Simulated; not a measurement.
**Ga_i (4-fold void) (+3) in a 80-atom cell of Ga2O3 (R-3c)**

Aim: the structure, spin and electronic states of Ga_i (4-fold void) in Ga2O3 (R-3c) with charge +3. The model is a cell of 80 host atoms with 1 Ga put in.

Calculated with an electronic-structure code; plane-wave PAW DFT, PBEsol; relaxation and single points of a defect supercell at fixed charge in a uniform background.

### Step 1. Set-up

The cell holds 81 atoms: 33 Ga and 48 O. Its edges and angles: a = 10.665 Å, b = 10.665 Å, c = 10.665 Å, α = 55.9°, β = 55.9°, γ = 55.9°. It derives from Ga2O3 (space group R-3c). Nearest the centre at fractional (0.043, 0.489, 0.447): Ga81 at 0.00 Å, Ga41 at 1.82 Å, O26 at 1.82 Å, O69 at 1.82 Å, O8 at 1.82 Å, Ga33 at 2.18 Å, O75 at 2.42 Å, O17 at 2.42 Å. The cell carries charge +3.

As a file:

```xyz
81
Lattice="5.0010 2.8873 8.9658 -5.0010 2.8873 8.9658 0.0000 -5.7747 8.9658" Properties=species:S:1:pos:R:3 pbc="T T T"
Ga    0.0000    0.0000   11.5084
Ga    0.0000    0.0000    8.6647
Ga    0.0000    0.0000    1.9403
Ga    0.0000    0.0000    4.7840
O     0.7571    1.5760    5.6036
O     0.9863   -1.4437    5.6036
O    -1.7434   -0.1323    5.6036
O    -0.7571   -1.5760    7.8451
O     1.7434    0.1323    7.8451
O    -0.9863    1.4437    7.8451
Ga    0.0000   -2.8873   15.9913
Ga    0.0000   -2.8873   13.1476
Ga    0.0000   -2.8873    6.4232
Ga    0.0000   -2.8873    9.2670
O     0.7571   -1.3114   10.0866
O     0.9863   -4.3310   10.0866
O    -1.7434   -3.0197   10.0866
O    -0.7571   -4.4633   12.3280
O     1.7434   -2.7550   12.3280
O    -0.9863   -1.4437   12.3280
Ga   -2.5005    1.4437   15.9913
Ga   -2.5005    1.4437   13.1476
Ga   -2.5005    1.4437    6.4232
Ga   -2.5005    1.4437    9.2670
O    -1.7434    3.0197   10.0866
O    -1.5142    0.0000   10.0866
O    -4.2439    1.3114   10.0866
O    -3.2576   -0.1323   12.3280
O    -0.7571    1.5760   12.3280
O    -3.4868    2.8873   12.3280
Ga   -2.5005   -1.4437   20.4742
Ga   -2.5005   -1.4437   17.6305
Ga   -2.5005   -1.4437   10.9061
Ga   -2.5005   -1.4437   13.7499
O    -1.7434    0.1323   14.5695
O    -1.5142   -2.8873   14.5695
O    -4.2439   -1.5760   14.5695
O    -3.2576   -3.0197   16.8109
O    -0.7571   -1.3114   16.8109
O    -3.4868    0.0000   16.8109
Ga    2.5005    1.4437   15.9913
Ga    2.5005    1.4437   13.1476
Ga    2.5005    1.4437    6.4232
Ga    2.5005    1.4437    9.2670
O     3.2576    3.0197   10.0866
O     3.4868    0.0000   10.0866
O     0.7571    1.3114   10.0866
O     1.7434   -0.1323   12.3280
O     4.2439    1.5760   12.3280
O     1.5142    2.8873   12.3280
Ga    2.5005   -1.4437   20.4742
Ga    2.5005   -1.4437   17.6305
Ga    2.5005   -1.4437   10.9061
Ga    2.5005   -1.4437   13.7499
O     3.2576    0.1323   14.5695
O     3.4868   -2.8873   14.5695
O     0.7571   -1.5760   14.5695
O     1.7434   -3.0197   16.8109
O     4.2439   -1.3114   16.8109
O     1.5142    0.0000   16.8109
Ga    0.0000    2.8873   20.4742
Ga    0.0000    2.8873   17.6305
Ga    0.0000    2.8873   10.9061
Ga    0.0000    2.8873   13.7499
O     0.7571    4.4633   14.5695
O     0.9863    1.4437   14.5695
O    -1.7434    2.7550   14.5695
O    -0.7571    1.3114   16.8109
O     1.7434    3.0197   16.8109
O    -0.9863    4.3310   16.8109
Ga    0.0000    0.0000   24.9572
Ga    0.0000    0.0000   22.1134
Ga    0.0000    0.0000   15.3891
Ga    0.0000    0.0000   18.2328
O     0.7571    1.5760   19.0524
O     0.9863   -1.4437   19.0524
O    -1.7434   -0.1323   19.0524
O    -0.7571   -1.5760   21.2938
O     1.7434    0.1323   21.2938
O    -0.9863    1.4437   21.2938
Ga   -2.2294   -1.0461    8.7786
```

Screening for the image-charge correction: ε∞ = (4.48, 4.48, 4.34), ε0 = (13.08, 13.08, 18.82), computed on the host (DFPT, PBEsol).

The cell's shortest repeat is 10.0 Å.

### Step 2. Relaxation, PBEsol

Each atom starts 0.05 Å or so off its site in a random direction. Forces are taken at one point at (¼, ¼, ¼). The cell holds 3 electrons fewer than the neutral one, with a uniform background that keeps it neutral on the whole.

The input, qp3.relax/input.yaml:

```yaml
crystal:
  lattice:
    - [2.50051634, 1.4436738, 4.48291352]
    - [-2.50051634, 1.4436738, 4.48291352]
    - [0.0, -2.88734754, 4.48291354]
  atoms:
    - { symbol: Ga, position: [0.85572467, 0.85572467, 0.85572467] }
    - { symbol: Ga, position: [0.64427533, 0.64427533, 0.64427533] }
    - { symbol: Ga, position: [0.14427533, 0.14427533, 0.14427533] }
    - { symbol: Ga, position: [0.35572467, 0.35572467, 0.35572467] }
    - { symbol: O, position: [0.75, 0.4472156, 0.0527844] }
    - { symbol: O, position: [0.4472156, 0.0527844, 0.75] }
    - { symbol: O, position: [0.0527844, 0.75, 0.4472156] }
    - { symbol: O, position: [0.25, 0.5527844, 0.9472156] }
    - { symbol: O, position: [0.9472156, 0.25, 0.5527844] }
    - { symbol: O, position: [0.5527844, 0.9472156, 0.25] }
  supercell: [2, 2, 2]
  defects:
    - { interstitial: { symbol: Ga, position: [0.043095, 0.488884, 0.447135] } }
total_charge: 3
basis:
  ecutwfc: 420
  xc_grid: 2
hamiltonian:
  xc: pbesol
  pseudopotentials: { kind: paw, paw: { folder: soft_1 }, xc_functional: pbe }
kpoints:
  mp_grid: { grid: [1, 1, 1], shift: [0.25, 0.25, 0.25] }
scf:
  occupations: { method: fixed }
  max_iter: 60
output:
  forces: true
  charged_corrections:
    epsilon: [4.48, 4.48, 4.34]
    static_epsilon: [13.08, 13.08, 18.82]
relax:
  f_tol: 0.02
  max_steps: 80
  random_displacement: { amplitude: 0.05, seed: 8176 }
checkpoint:
  write: "../qp3.relax.run"
  compress: false
  write_wavefunctions: true
  write_every: 100000
```

Run with:

```bash
dft run input.yaml --threads 4 --pin off --max-ram 15073MiB --backend cpu --events-out ev --progress --plain --runs-dir out
```

Numbers of over 12 decimals in the logs are rounded to 6 here.

The program printed:

```text
[... repeated set-up lines and file paths are left out, and long positions are rounded to six places ...]
Engine: dft, aarch64-unknown-linux-gnu
Pseudopotentials: kind: paw
Pseudopotential: Ga, paw, valence charge 13, recommended cutoff 420 eV (normal), soft_1/Ga.paw
Pseudopotential: O, paw, valence charge 6, recommended cutoff 420 eV (normal), soft_1/O.paw
Functional definition: PBEsol
  exchange = pbesol_x
  correlation = pbesol_c
Crystal: 81 atoms, lattice volume = 776.784 Å³
Basis set: ecut = 420 eV, 15215 PW (Γ), exchange–correlation on 144×144×144 points (8 copies of the dense FFT grid, shifted against one another)
Bands: 438, of which v1, the nominal top of the filled ones, is band 357 counted from 1 (356 counted from 0)
Symmetry: 1 space group operations
k-points: 1
Non-local potential: Ga, projectors of the file, l = 0: 2, l = 1: 2, l = 2: 3, l = 3: 1
Non-local potential: O, projectors of the file, l = 0: 2, l = 1: 2, l = 2: 1
PAW form: soft (Blöchl's): semilocal exchange-correlation on the pseudo side does not see the compensation charge
PAW frozen core: Ga, regenerated for the run's functional, and the local potential with it (the file was generated under x = pbe(κ = 0.804, μ = 0.219515), c = pbe(β = 0.066725))
PAW frozen core: O, regenerated for the run's functional, and the local potential with it (the file was generated under x = pbe(κ = 0.804, μ = 0.219515), c = pbe(β = 0.066725))
PAW one-centre angular grid: Ga, 590 points (default); XC on 64 Gauss nodes
PAW one-centre angular grid: O, 110 points (default); XC on 64 Gauss nodes
Initial density: superposition of atomic densities (chi_scale 0.1, normalization cell, long waves kept (reshape's long-wave potential 0.40 eV rms))
Initial wavefunctions: pseudopotential atomic-orbital guess
Functional: x = pbesol(κ = 0.804, μ = 0.123457), c = pbesol(β = 0.046)
SCF iter   1: F=—  HF=-150523.628261 eV  |F-HF|=—  |Δ(HF+E_count)|=         —  Δρ=1.35e-1  dr2=6.13e1  ethr=3.10e-3  ⟨swp⟩=5.0  Hψ=1260  notcnv=0  defer=78
preconditioner: auto → Resta (q_TF=auto, 2.690 Å⁻¹)  ε∞=4.4  [insulator: Δε(μ)=1.205 eV  Ē_g=19.238 eV  n_scr=276 (ndim 8)  ℏωp=35.6 eV  f_vac=0.000  ε∞_Penn≈4.4]
SCF iter   2: F=—  HF=-150505.562652 eV  |F-HF|=—  |Δ(HF+E_count)|=    1.81e1  Δρ=6.02e-2  dr2=1.31e1  ethr=3.10e-3  ⟨swp⟩=2.0  Hψ=832  notcnv=0  defer=77
SCF iter   3: F=—  HF=-150499.605084 eV  |F-HF|=—  |Δ(HF+E_count)|=    5.96e0  Δρ=1.80e-2  dr2=1.81e0  ethr=1.84e-3  ⟨swp⟩=2.0  Hψ=719  notcnv=0  defer=78
SCF iter   4: F=—  HF=-150498.705264 eV  |F-HF|=—  |Δ(HF+E_count)|=   9.00e-1  Δρ=5.13e-3  dr2=1.73e-1  ethr=2.53e-4  ⟨swp⟩=3.0  Hψ=722  notcnv=0  defer=79
SCF iter   5: F=—  HF=-150498.836669 eV  |F-HF|=—  |Δ(HF+E_count)|=   1.31e-1  Δρ=3.38e-3  dr2=6.26e-2  ethr=2.42e-5  ⟨swp⟩=3.0  Hψ=721  notcnv=0  defer=79
SCF iter   6: F=—  HF=-150498.844366 eV  |F-HF|=—  |Δ(HF+E_count)|=   7.70e-3  Δρ=1.14e-3  dr2=8.42e-3  ethr=8.77e-6  ⟨swp⟩=3.0  Hψ=722  notcnv=0  defer=79
SCF iter   7: F=—  HF=-150498.843219 eV  |F-HF|=—  |Δ(HF+E_count)|=   1.15e-3  Δρ=4.64e-4  dr2=1.51e-3  ethr=1.18e-6  ⟨swp⟩=2.0  Hψ=797  notcnv=0  defer=79
SCF iter   8: F=—  HF=-150498.843764 eV  |F-HF|=—  |Δ(HF+E_count)|=   5.46e-4  Δρ=1.37e-4  dr2=1.32e-4  ethr=2.11e-7  ⟨swp⟩=2.0  Hψ=717  notcnv=0  defer=79
SCF iter   9: F=—  HF=-150498.843819 eV  |F-HF|=—  |Δ(HF+E_count)|=   5.51e-5  Δρ=6.49e-5  dr2=2.70e-5  ethr=1.85e-8  ⟨swp⟩=2.0  Hψ=718  notcnv=0  defer=79
SCF iter  10: F=-150498.843822 eV  HF=-150498.843820 eV  |F-HF|=1.51e-6  |Δ(HF+E_count)|=   9.66e-7  Δρ=1.93e-5  dr2=2.70e-6  ethr=1.40e-9  ⟨swp⟩=5.0  Hψ=1435  notcnv=0
SCF 1 converged in 10 iterations: F = -150498.843822 eV  dr2 = 2.70e-6
  greatest PAW one-centre occupation: 0.998 electrons in one spin orbital (limit 2), on the Ga atom at site 40 (counted from 0), in its partial waves of l = 2
relax step   1: F+E_penalty+E_count = -150498.84382185 eV  Δ(F+E_penalty+E_count) = +0.000e0 eV  max|allowed force component| = 1.798e1 eV/Å  Δτ_max = 0.0000 Å  (10 SCF iters, dr2 threshold 1.00e-5 eV, accepted)
[... the SCF cycles and remarks between the steps are left out from here to the last step ...]
relax step   2: F+E_penalty+E_count = -150505.86147370 eV  Δ(F+E_penalty+E_count) = -7.018e0 eV  max|allowed force component| = 7.061e0 eV/Å  Δτ_max = 0.1981 Å  (7 SCF iters, dr2 threshold 1.00e-4 eV, accepted)
relax step   3: F+E_penalty+E_count = -150508.86900809 eV  Δ(F+E_penalty+E_count) = -3.008e0 eV  max|allowed force component| = 1.472e0 eV/Å  Δτ_max = 0.1949 Å  (7 SCF iters, dr2 threshold 1.00e-4 eV, accepted)
relax step   4: F+E_penalty+E_count = -150509.72155902 eV  Δ(F+E_penalty+E_count) = -8.526e-1 eV  max|allowed force component| = 5.028e-1 eV/Å  Δτ_max = 0.2000 Å  (6 SCF iters, dr2 threshold 1.00e-4 eV, accepted)
relax step   5: F+E_penalty+E_count = -150509.81330889 eV  Δ(F+E_penalty+E_count) = -9.175e-2 eV  max|allowed force component| = 1.059e-2 eV/Å  Δτ_max = 0.0875 Å  (6 SCF iters, dr2 threshold 1.58e-5 eV, accepted)
iter 1 solved again at ethr=2.11e-9 eV; its pass at ethr=3.10e-3 eV (dr2=1.51e-5 eV) is discarded
SCF iter   1: F=—  HF=-150509.813287 eV  |F-HF|=—  |Δ(HF+E_count)|=         —  Δρ=4.82e-5  dr2=1.51e-5  ethr=2.11e-9  ⟨swp⟩=1.0  Hψ=1120  notcnv=0  defer=74
SCF iter   2: F=—  HF=-150509.813317 eV  |F-HF|=—  |Δ(HF+E_count)|=   3.06e-5  Δρ=1.64e-5  dr2=2.60e-6  ethr=2.11e-9  ⟨swp⟩=2.0  Hψ=721  notcnv=0  defer=74
SCF iter   3: F=—  HF=-150509.813318 eV  |F-HF|=—  |Δ(HF+E_count)|=   2.10e-7  Δρ=1.01e-5  dr2=1.09e-6  ethr=3.63e-10  ⟨swp⟩=2.0  Hψ=662  notcnv=0  defer=74
SCF iter   4: F=-150509.813318 eV  HF=-150509.813318 eV  |F-HF|=5.50e-9  |Δ(HF+E_count)|=   1.26e-7  Δρ=2.44e-6  dr2=4.19e-8  ethr=1.40e-11  ⟨swp⟩=2.0  Hψ=1490  notcnv=0
SCF 6 converged in 4 iterations: F = -150509.813318 eV  dr2 = 4.19e-8
relax step   6: F+E_penalty+E_count = -150509.81331772 eV  Δ(F+E_penalty+E_count) = -8.829e-6 eV  max|allowed force component| = 1.052e-2 eV/Å  Δτ_max = 0.0000 Å  (4 SCF iters, accepted)
NSCF: frozen V_eff on 1 k-points
the band table was solved once a step of the walk had ended and its energy, with any forces and stress, was formed, with the checks that follow a solve (1646 applications of the Hamiltonian). They found nothing against the state; [...]
SCF converged after 4 iterations
Free energy (F): -150509.813318 eV
Harris-Foulkes:  -150509.813318 eV  (|F-HF|=5.50e-9)
Internal energy: -150509.813318 eV  (E = F + TS)
E sigma→0 (E₀):  -150509.813318 eV
Fermi energy:    9.097504 eV
--- Per-component energies (eV) ---
  E_band       = 90.157719
  E_kinetic    = 11787.525313
  E_local      = -51950.345271  (includes V_loc(G=0)·N_el)
  E_nonlocal   = -300.945560
  E_hartree    = 31394.336046
  E_xc         = -5405.053520
  E_vxc        = -6138.237475  (∫ρ·V_xc dr)
  E_paw        = -72290.203622  (= ΣΔE_a)
  E_vpaw       = -16096.529658  (= ΣTr[D̂ρ^β])
  E_aug_tail   = 0.030951  (compensation charges beyond the density's cutoff)
  E_ewald      = -63775.329786
  E_core_change = 30.172131  (= ΣΔE_core)
  E_smearing   = -0.000000  (= −TS)
  E_closure    = -0.000000  (closes the sum)
  E_deformation_potential = 56.777106  (in the stress; not in F)
  Σ components = -150509.813318   (vs F -150509.813318, Δ=0.00e0)
--- Forces (eV/Å), atoms counted from 1 ---
  atom   1  Ga    -0.00295042    -0.00103915     0.00885943
  atom   2  Ga    -0.00346040    -0.00376672     0.00169903
  [... 5 atoms left out ...]
  atom   8  O     -0.00285861     0.00351269     0.00120263
  [... 8 atoms left out ...]
  atom  17  O      0.00340956     0.00328639    -0.00637943
  [... 8 atoms left out ...]
  atom  26  O     -0.00363295     0.00283274    -0.00905712
  [... 6 atoms left out ...]
  atom  33  Ga    -0.00011756    -0.00066899     0.00603716
  [... 7 atoms left out ...]
  atom  41  Ga     0.00435243     0.00142040     0.00097930
  [... 18 atoms left out ...]
  atom  60  O      0.00138142    -0.01052079     0.00557231
  [... 8 atoms left out ...]
  atom  69  O     -0.00194378    -0.00699101     0.00536089
  [... 5 atoms left out ...]
  atom  75  O     -0.00710958    -0.00873797    -0.00594619
  [... 5 atoms left out ...]
  atom  81  Ga    -0.00162446    -0.00332533    -0.00229047
  max |Σ_I F_I| component: 9.50e-5 eV/Å
--- Charged-cell corrections in eV (Makov–Payne, q = +3.000 e, ε = [13.080, 13.080, 18.820]) ---
  F (periodic)     = -150509.813318  (uncorrected; the corrections below are reported, never added to it)
  E_corr1          = +1.377445  (monopole, q²α_M/2ε̄L, of the cell on which ε is isotropic)
  F Makov-Payne    = -150508.435873  (F + E_corr1; no measured alignment; for a localised charge, not one spread in a band: unchecked)
  no potential alignment in this run, which stands beside a crystal: run the host's input off dft write-host-input, and read the two finished runs by dft place-levels (neither reads a slab, a wire or a sheet, whose cell leaves a vacuum)
--- Band table (eV) ---
  k-point 0: bands = ["-9.7728", "-9.3001", "-9.0622", "-8.8692", [... 430 left out ...] "20.8581", "20.9750", "21.0396", "21.0406"]
--- Relaxed structure (6 steps of the walk, 6 accepted, 0 SCFs on fresh bases) ---
  F+E_penalty+E_count = -150509.81331772 eV   max|allowed force component| = 1.052e-2 eV/Å
  atoms:
    - { symbol: Ga, position: [0.429890, 0.426102, 0.427403] }
    - { symbol: Ga, position: [0.330265, 0.315780, 0.315970] }
    [... 5 atoms left out ...]
    - { symbol: O, position: [0.117528, 0.294067, 0.462281] }
    [... 8 atoms left out ...]
    - { symbol: O, position: [0.037754, 0.382731, 0.704994] }
    [... 8 atoms left out ...]
    - { symbol: O, position: [0.206133, 0.536904, 0.382651] }
    [... 6 atoms left out ...]
    - { symbol: Ga, position: [0.090411, 0.589732, 0.589572] }
    [... 7 atoms left out ...]
    - { symbol: Ga, position: [0.910379, 0.409413, 0.409709] }
    [... 18 atoms left out ...]
    - { symbol: O, position: [0.795178, 0.462353, 0.616163] }
    [... 8 atoms left out ...]
    - { symbol: O, position: [0.963388, 0.616461, 0.293883] }
    [... 5 atoms left out ...]
    - { symbol: O, position: [0.883778, 0.705043, 0.536642] }
    [... 5 atoms left out ...]
    - { symbol: Ga, position: [0.000719, 0.499588, 0.499330] }
```

The job ended after 2.2 min (4 threads of Arm Neoverse V1, shared host; peak memory 2.2 GiB; 8.2 min of CPU time).

The steps of the relaxation:

```
step  energy less that of the first step (eV)  largest force component (eV/Å)
   1                                   0.0000                         17.9770
   2                                  -7.0177                          7.0605
   3                                 -10.0252                          1.4719
   4                                 -10.8777                          0.5028
   5                                 -10.9695                          0.0106
   6                                 -10.9695                          0.0105
```

The atoms that moved most (Å, from the sites as typed, ahead of the random displacement, the mean shift of all atoms taken out):

```
atom      dx      dy      dz  length
Ga81  -0.267  -0.391   0.185   0.508
Ga41   0.004   0.003  -0.484   0.484
Ga33   0.002   0.005   0.479   0.479
Ga42   0.002   0.005  -0.260   0.260
Ga34   0.004   0.004   0.254   0.254
 O60   0.149   0.075  -0.011   0.167
 O17   0.017   0.164   0.005   0.165
 O75   0.135  -0.086   0.005   0.160
```

The largest force component ends at 0.0105 eV/Å, within the tolerance of 0.02 eV/Å. The energy fell by 10.97 eV, counted from the randomly displaced start.

Neighbours of Ga81 at the end:

```
atom  distance (Å)
  O8         1.968
 O26         1.968
 O75         1.968
 O69         1.968
 O60         1.969
 O17         1.969
Ga33         2.421
Ga41         2.422
```

(Continued in part 2 of 2.)

[Logs are printed without paths, hosts, clocks, repeated set-up lines and the standing remarks that a program may print on its own settings, such as how far it seeks lower states.]

[Hosts, paths, dates, database ids (printed as entryN), source tags and the programs' standing remarks are cut or masked in the printed files.]

[A defect's name tells the site on which it was built; relaxed atoms can leave that site.]

[For some hosts the program warned that the k-mesh of the response run may be too coarse for force constants and the static dielectric constant; such warnings are not shown here.]
